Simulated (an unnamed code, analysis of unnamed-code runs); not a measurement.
# Charge state +1 of H_i (8-fold void) in SiO2 (P3_121), part 2 of 2

One charge state (+1) of a hydrogen interstitial in SiO2 (P3_121), run in a cell of 72 host atoms with 1 H put in.

unnamed code; plane-wave PAW DFT, PBE; relaxation and single points of a defect supercell at fixed charge in a uniform background.

So far: Set-up; Relaxing the atoms, PBE.

In doubt: warnings of the run leave room for a lower electronic state (step 2), so energies may not be the lowest and differences between runs may mislead.

## (2) Relaxing the atoms, PBE (continued)

Level of this step: plane-wave PAW DFT, PBE; relaxation of all atoms of a defect supercell at fixed charge in a uniform background; PAW set soft_1 (unnamed code).

Step by step (22 of 34):

| step | energy less that of the first step (eV) | largest force component (eV/Å) |
| --- | --- | --- |
| 1 | 0.0000 | 4.6155 |
| 3 | -3.8564 | 1.1132 |
| 4 | -4.3966 | 1.9054 |
| 6 | -6.7739 | 2.3596 |
| 7 | -5.9126 | 12.8882 |
| 9 | -7.1878 | 0.7104 |
| 10 | -7.2585 | 0.4165 |
| 12 | -7.3677 | 0.2547 |
| 14 | -7.4181 | 0.2020 |
| 15 | -7.4431 | 0.3105 |
| 17 | -7.5248 | 0.3116 |
| 18 | -7.5611 | 0.3217 |
| 20 | -7.5736 | 0.0386 |
| 21 | -7.5698 | 0.3188 |
| 23 | -7.5764 | 0.0403 |
| 25 | -7.5851 | 0.1997 |
| 26 | -7.5949 | 0.5981 |
| 28 | -7.6563 | 0.2737 |
| 29 | -7.6632 | 0.1965 |
| 31 | -7.6679 | 0.0859 |
| 32 | -7.6689 | 0.0206 |
| 34 | -7.6691 | 0.0033 |

Relaxation steps 7, 19, 21 were tried and not accepted.

The atoms that moved most (Å, from the sites as typed, ahead of the random displacement, the mean shift of all atoms taken out):

| atom | dx | dy | dz | length |
| --- | --- | --- | --- | --- |
| H73 | -1.461 | 2.421 | -1.812 | 3.359 |
| O31 | -0.037 | -0.404 | 0.121 | 0.423 |
| O54 | -0.084 | 0.373 | -0.118 | 0.400 |
| O43 | 0.244 | 0.014 | -0.154 | 0.289 |
| O53 | -0.196 | 0.081 | 0.166 | 0.269 |
| O9 | 0.067 | -0.251 | 0.044 | 0.263 |
| O33 | 0.169 | -0.121 | 0.137 | 0.249 |
| O23 | -0.157 | -0.137 | -0.098 | 0.231 |

The largest force component ends at 0.0033 eV/Å, within the tolerance of 0.01 eV/Å. The energy fell by 7.67 eV, counted from the randomly displaced start.

Neighbours of H73 at the end:

| atom | distance (Å) |
| --- | --- |
| O54 | 1.013 |
| O31 | 1.821 |
| Si37 | 2.341 |
| Si11 | 2.365 |
| O41 | 2.542 |
| O15 | 2.621 |
| O71 | 2.682 |
| Si29 | 2.829 |

Among the atoms that came to bonding distance: H73–O54 1.01 Å (from 2.38).

## (3) Single point

This run also reports how far each state near the gap is spread.

File qp1.point/input.yaml:

```yaml
crystal:
  checkpoint: "../qp1.relax_smeared.run"
  host: checkpoint
total_charge: 1
basis:
  ecutwfc: 420
  xc_grid: 2
hamiltonian:
  xc: pbe
  pseudopotentials: { kind: paw, paw: { folder: soft_1 } }
kpoints:
  mp_grid: { grid: [1, 1, 1] }
scf:
  occupations: { method: fermi_dirac, width: 0.01 }
  max_iter: 60
output:
  forces: true
  eigenvalues: true
  charged_corrections:
    epsilon: [2.49, 2.49, 2.52]
    static_epsilon: [4.64, 4.64, 4.86]
    defect_position: [1.0, 0.173454, 0.083333]
  eigenstates: { localisation: true }
  populations: true
  band_densities: [{ bands: [v1, v1] }, { bands: [c1, c1] }]
  write_density: true
  write_potential: true
  volumetric_format: npy
checkpoint:
  read: "../qp1.relax_smeared.run"
  write: "../qp1.point.run"
  compress: false
  write_wavefunctions: false
  write_every: 100000
```

On the command line:

```console
> dft run input.yaml --threads 4 --pin off --max-ram 7536MiB --backend cpu --events-out ev --progress --plain --runs-dir out
```

Numbers of over 12 decimals in the logs are rounded to 6 here.

The program printed:

```text
[...]
crystal.checkpoint: the structure is that of <dir>, a `relax` run, at its step 34: its result, under pbe at a charge of 1 e; 73 atoms read, 0 with a starting moment; crystal.structure_sha256 for this input is
[...]
Crystal: 73 atoms, lattice volume = 962.188 Å³
Basis set: ecut = 420 eV, 18793 PW (Γ), exchange–correlation on 144×144×150 points (8 copies of the dense FFT grid, shifted against one another)
Bands: 265, of which v1, the nominal top of the filled ones, is band 192 counted from 1 (191 counted from 0)
Symmetry: 1 space group operations
[...]
k-points: 1
[...]
Stability of the state it starts from, as read at its close in the unpolarized treatment: not read negative (Ritz values of 1 − χ₀K, real part plus size of imaginary part, from 1.0 to 1.3, by its mixing steps under no symmetry)
[...]
SCF iter   1: F=—  HF=-42597.982580 eV  |F-HF|=—  |Δ(HF+E_count)|=         —  Δρ=1.73e-6  dr2=2.39e-8  ethr=1.96e-11  ⟨swp⟩=5.0  Hψ=631  notcnv=0
[...]
SCF iter   2: F=-42597.982580 eV  HF=-42597.982580 eV  |F-HF|=3.17e-9  |Δ(HF+E_count)|=  5.82e-11  Δρ=5.64e-7  dr2=3.62e-9  ethr=6.21e-12  ⟨swp⟩=9.0  Hψ=1599  notcnv=0
SCF 1 converged in 2 iterations: F = -42597.982580 eV  dr2 = 3.62e-9
[...]
SCF converged after 2 iterations
Free energy (F): -42597.982580 eV
[...]
Internal energy: -42597.982580 eV  (E = F + TS)
E sigma→0 (E₀):  -42597.982580 eV
Fermi energy:    4.807525 eV
[...]
--- Forces (eV/Å), atoms counted from 1 ---
  atom   1  Si    -0.00110644     0.00009487     0.00006955
  atom   2  Si     0.00252446     0.00112809     0.00153980
  [... 2 atoms left out ...]
  atom   5  O     -0.00004971     0.00023362     0.00027073
  atom   6  O      0.00000576     0.00136083    -0.00094398
  atom   7  O      0.00020006    -0.00011913    -0.00024735
  [... 5 atoms left out ...]
  atom  13  O     -0.00007577    -0.00019454    -0.00022868
  [... 25 atoms left out ...]
  atom  39  Si    -0.00085739    -0.00042987     0.00189304
  [... 3 atoms left out ...]
  atom  43  O      0.00078507     0.00032572    -0.00048259
  atom  44  O      0.00009531    -0.00042288    -0.00071430
  [... 9 atoms left out ...]
  atom  54  O     -0.00081640    -0.00001372     0.00094966
  [... 4 atoms left out ...]
  atom  59  O      0.00076203    -0.00132843    -0.00168890
  [... 14 atoms left out ...]
  max |Σ_I F_I| component: 1.23e-5 eV/Å
[...]
F Makov-Payne    = n/a  (the rows are of the electrons' constant alone; dft place-levels tells what screens the charge)
[...]
--- Band table (eV) ---
[...]
--- Löwdin populations: 73 sites ---
  site symbol       q [e]
     0     Si      2.2588
     1     Si      2.2627
  [... 2 atoms left out ...]
     4      O      6.7527
     5      O      6.7560
     6      O      6.7496
  [... 5 atoms left out ...]
    12      O      6.7420
  [... 25 atoms left out ...]
    38     Si      2.2577
  [... 3 atoms left out ...]
    42      O      6.7439
    43      O      6.7516
  [... 9 atoms left out ...]
    53      O      6.6321
  [... 4 atoms left out ...]
    58      O      6.7493
  [... 14 atoms left out ...]
  spilling = 0.013500 (of n_electrons = 384.000000)
--- Band densities, each state counted as filled ---
  window                                       electrons  max residual (eV)  cut levels
  bands: [v1, v1]                               2.000000             1.2e-9           0
  bands: [c1, c1]                               2.000000             2.7e-5           0
```

Wall time 5 s (4 threads of Arm Neoverse V2, shared host); peak memory 1 GiB; 18 s of CPU time.

From eigenstates.tsv, first k-point; energies on the run's zero. The participation number counts the atoms that a state is spread over, of 73; bands count from 0.

| spin | band | energy (eV) | occupation | participation | largest share on | share |
| --- | --- | --- | --- | --- | --- | --- |
| both | 186 | 1.880 | 2.00 | 23.2 | O70 | 0.08 |
| both | 187 | 1.929 | 2.00 | 30.0 | O24 | 0.08 |
| both | 188 | 1.940 | 2.00 | 24.3 | O22 | 0.08 |
| both | 189 | 2.020 | 2.00 | 29.4 | O22 | 0.06 |
| both | 190 | 2.039 | 2.00 | 32.1 | O26 | 0.07 |
| both | 191 | 2.052 | 2.00 | 23.6 | O4 | 0.08 |
| both | 192 | 7.561 | 0.00 | 64.2 | H73 | 0.03 |
| both | 193 | 9.252 | 0.00 | 32.1 | O54 | 0.08 |
| both | 194 | 9.482 | 0.00 | 47.3 | O43 | 0.04 |
| both | 195 | 9.697 | 0.00 | 39.5 | O31 | 0.06 |
| both | 196 | 9.768 | 0.00 | 48.5 | O5 | 0.04 |

Under PBE at the zone centre alone, the highest filled state is spread over 24 of 73 atoms, and the lowest empty one, 5.51 eV above it, is spread over 64 of 73 atoms.

Valence electrons by atom (Löwdin), nearest atoms first, with the excess over far atoms of the same element, which can also hold differences between inequivalent host sites (the log counts sites from 0):

| atom | distance from the centre (Å) | electrons | excess |
| --- | --- | --- | --- |
| O13 | 2.18 | 6.742 | -0.010 |
| O59 | 2.32 | 6.749 | -0.002 |
| O44 | 2.35 | 6.752 | 0.000 |
| O7 | 2.36 | 6.750 | -0.002 |
| Si39 | 2.40 | 2.258 | -0.006 |
| O6 | 2.45 | 6.756 | 0.004 |
| Si1 | 2.46 | 2.259 | -0.005 |
| O43 | 2.50 | 6.744 | -0.008 |

Smooth density of the highest filled band in the ac plane at fractional y = 0.173, through the centre, with atoms of O and Si within 0.45 Å of it.

Ten steps, logarithmic in the rise over the least value, from '_' (0.00 Å⁻³) to '@' (0.19 Å⁻³), each cell a mean:
```
____....________________________________________________
__..::..________________________________________________
____..::..______________________..--::__________________
______..__________________________....__________________
____________________..::..______________________..______
____________________..--::______________________....____
______________..______....______________________________
____________--==--..______________________....__________
____________**##++::____________________--++--..________
________....==**==::________________....==**==..________
______________....______________________..::..__________
__::----..__________::::..______....____________....____
::++####==__________::--::____::====--..________..::..__
--**@@@@++::__________::..__::++##%%==____________..____
::==**%%%%++::____..________::==##%%##==::______________
____--****==..______________......**##++::______________
____..::--::____________________..--==::..______________
__________________________________....__________________
________________________________________________________
________________________________________________________
____________..::..______________________________________
____________::--::________________________....__________
______________....________________________....__________
________________________________________________________
```
Columns run along a (10.0 Å), rows up along c (11.0 Å). Atoms in or near the plane, at fractional coordinates: O at (0.12, 0.41), O at (0.20, 0.10), O at (0.12, 0.91), Si at (0.50, 0.33), O at (0.63, 0.39), O at (0.73, 0.09), O at (0.63, 0.90), O at (0.70, 0.60).

Smooth density of the lowest empty band in the ac plane at fractional y = 0.173, through the centre, with atoms of O and Si within 0.45 Å of it.

Ten steps, logarithmic in the rise over the least value, from '0' (0.01 × 1e-2 Å⁻³) to '9' (2.57 × 1e-2 Å⁻³), each cell a mean:
```
4132467652134543233678877776
4575156641035651575478877787
5576235542246662465257777888
6432245544444565211355555667
7765445544321466533455432305
7766555444310355544444422315
6665443344322344444444432235
5554311113433344443111244455
5554225512444444431255135555
4444225512444444431366224555
4444431233444444444233134444
4333455543223344445444433334
3123245541002332113455421234
3267514420103431464245411244
4167503331134541686224322455
4312113343445542243023333344
5543234444443455322334432103
4544444444311355544444431001
3444433343211245555444442102
4443311123333345554433334333
4443115412444455554235314454
5544247732455555664389823555
5555424313445555665378624555
5434555444344555556555556665
```
Columns run along a (10.0 Å), rows up along c (11.0 Å). Atoms in or near the plane, at fractional coordinates: O at (0.12, 0.41), O at (0.20, 0.10), O at (0.12, 0.91), Si at (0.50, 0.33), O at (0.63, 0.39), O at (0.73, 0.09), O at (0.63, 0.90), O at (0.70, 0.60).

Electrostatic potential energy in the ac plane at fractional y = 0.173, through the centre, with atoms of O and Si within 0.45 Å of it. With pseudopotentials it is smooth inside the atoms' cores, unlike the true potential.

Ten even steps from '0' (-31 eV) to '9' (9 eV), each cell a mean:
```
9976654679999999877656889999
8500477889988887314778898888
6400599999874356103899998755
2677999999840016668999998510
2689999999851026899999997521
6899999999876568999999998665
8999999999998899999999999888
9999998999999999999999999999
9999962489999999999635899999
9999851279999999998301899999
9998753478999999997535899999
9998620168999999986324789999
9975542368899999976434789999
8610167788888888412677899887
3400179999874245000599998742
0465799999840004424899998500
2689999999850015899999998621
7899999999875457899999998766
9999999999998889999999999999
9999999999999999999999999999
9999963489999999999965799999
9999830179999999999610289999
9999753589999999988621489999
9998742478999999987545799999
```
Columns run along a (10.0 Å; values clipped at the 3rd and 97th percentile), rows up along c (11.0 Å). Atoms in or near the plane, at fractional coordinates: O at (0.12, 0.41), O at (0.20, 0.10), O at (0.12, 0.91), Si at (0.50, 0.33), O at (0.63, 0.39), O at (0.73, 0.09), O at (0.63, 0.90), O at (0.70, 0.60).

## (4) Summary of results

```json
{
  "charge": "+1",
  "total moment": "none, the run has no spin polarisation",
  "energy gained in the first finished relaxation of this state as set up": "7.67 eV, from the start as set up",
  "largest displacement from the places given at the start": "3.36 Å",
  "neighbours of H73": "O 1.01, O 1.82, Si 2.34, Si 2.36, O 2.54, O 2.62 Å",
  "highest filled state at the first k-point": "spread over 24 of 73 atoms",
  "lowest empty state at the first k-point": "5.51 eV above it, spread over 64 of 73 atoms"
}
```

In words: At charge +1 the cell relaxes by 7.67 eV from its start (a figure that depends in part on that start) in its first finished relaxation; after the last one (PBE) atoms stand up to 3.36 Å from the places given at the start; at the first k-point the highest filled state is spread over 24 of 73 atoms and the lowest empty one lies 5.51 eV above it. The energy fell by 7.669 eV from the randomly displaced start; against the sites as typed, H73 ends farthest off, by 3.36 Å, once the mean shift is taken out. H73 ends 3.36 Å from where it was put, so the defect's name tells the start alone. Atoms in the farther half of the cell moved by 0.10 Å (median): the host may distort by itself, the coarse k-points may move its atoms, or the cell is too small for the defect's strain, so these moves and energies may not be those of an isolated defect. What this leaves open: sampling at the zone centre alone can move energies of charged and open-shell states by tenths of an eV or more in cells of this size; PBE makes the gap too small and tends to spread out bound carriers.

[Logs are printed without paths, hosts, clocks, repeated set-up lines and the standing remarks that a program may print on its own settings, such as how far it seeks lower states.]

[Hosts, paths, dates, database ids (printed as entryN), source tags and the programs' standing remarks are cut or masked in the printed files.]

[A defect's name tells the site on which it was built; relaxed atoms can leave that site.]

[For some hosts the program warned that the k-mesh of the response run may be too coarse for force constants and the static dielectric constant; such warnings are not shown here.]
